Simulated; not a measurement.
# ZrB2 (P6/mmm): heat capacity C_V against temperature, fitted and tested on a withheld row

System: ZrB2 (P6/mmm), 1 Zr and 2 B in the cell. Cell as run: a = 3.155, b = 3.155, c = 3.506 Å, angles 90.0, 90.0, 120.0°, 3 atoms. From the study “ZrB2 (P6/mmm): from the cell to its phonons”.

Method: DFT PBEsol, scalar-relativistic, plane waves, PAW. Settings shared by all rows: cutoff 420 eV, 18×18×14 k-mesh, 3×3×2 q-mesh, Methfessel-Paxton occupations, smearing width 0.2 eV. The program's warnings: phonon interpolation lacks quadrupole term. The q mesh stands for a supercell only 7.0 Å across, so branches between the solved wavevectors are rough. These are harmonic frequencies at zero temperature: anharmonic shifts, linewidths and thermal expansion are left out.

Harmonic thermodynamic functions per atom, from the density of states. Interpolated from a 3×3×2 q mesh, rough between the solved points.

The table, with one value held back:

```csv
temperature (K),heat capacity C_V (J/mol-atom/K)
0,0.00
50,0.64
100,3.92
200,10.81
300,15.94
400,19.00
500,20.82
600,21.94
700,22.67
800,?
900,23.52
1000,23.78
```

Q: Choose a law, fit it, and give the withheld heat capacity C_V (temperature = 800 K).

**Law.** At high temperature the harmonic heat capacity approaches 3R as C_V = 3R (1 − Θ²/20T²), a straight line in 1/T², with Θ the second-moment Debye temperature. Only rows above 0.85 × 3R are used. In symbols, C_V = c0 + c1 (10⁴/T²), with heat capacity C_V in J/mol-atom/K.

**Fit.** Least squares on 4 rows: the means are 0.017633 for 10⁴/T² and 22.9775 for the value; the sums about the means are Sxx = 1.9684e-4 and Sxy = -0.0203724. So c1 = Sxy/Sxx = -103.499 and c0 = 22.9775 − c1 × 0.017633 = 24.8025.

```csv
temperature (K),10⁴/T²,computed,fit,computed − fit
600,0.027778,21.94,21.928,0.012
700,0.020408,22.67,22.690,-0.020
900,0.012346,23.52,23.525,-0.005
1000,0.01,23.78,23.768,0.012
```

The intercept, 24.8, stands against 3R = 24.94 J/(mol K). From the slope, Θ = √(−20 × 10⁴ c1 / c0) = 914 K. The 1/T⁴ term that the line leaves out flattens the slope, so this Θ is somewhat low.

**Prediction.** At temperature = 800 K, 10⁴/T² = 0.015625, so the law predicts 23.185 J/mol-atom/K. The computed value is 23.17 J/mol-atom/K, 0.015 below the prediction (0.1 % of it). The row lies between fitted rows, so this is an interpolation. The miss is about equal to the rms residual of the fit, 0.014.

Measured cost: 100 s on 8 threads of Arm Neoverse V2, shared host (DFPT phonons, PBEsol, ZrB2, 3 atoms, k-mesh 18×18×14, cutoff 420 eV, q-mesh 3×3×2).

[Logs are printed without paths, hosts, clocks, repeated set-up lines and the standing remarks that a program may print on its own settings, such as how far it seeks lower states.]

[Hosts, paths, dates, database ids (printed as entryN), source tags and the programs' standing remarks are cut or masked in the printed files.]
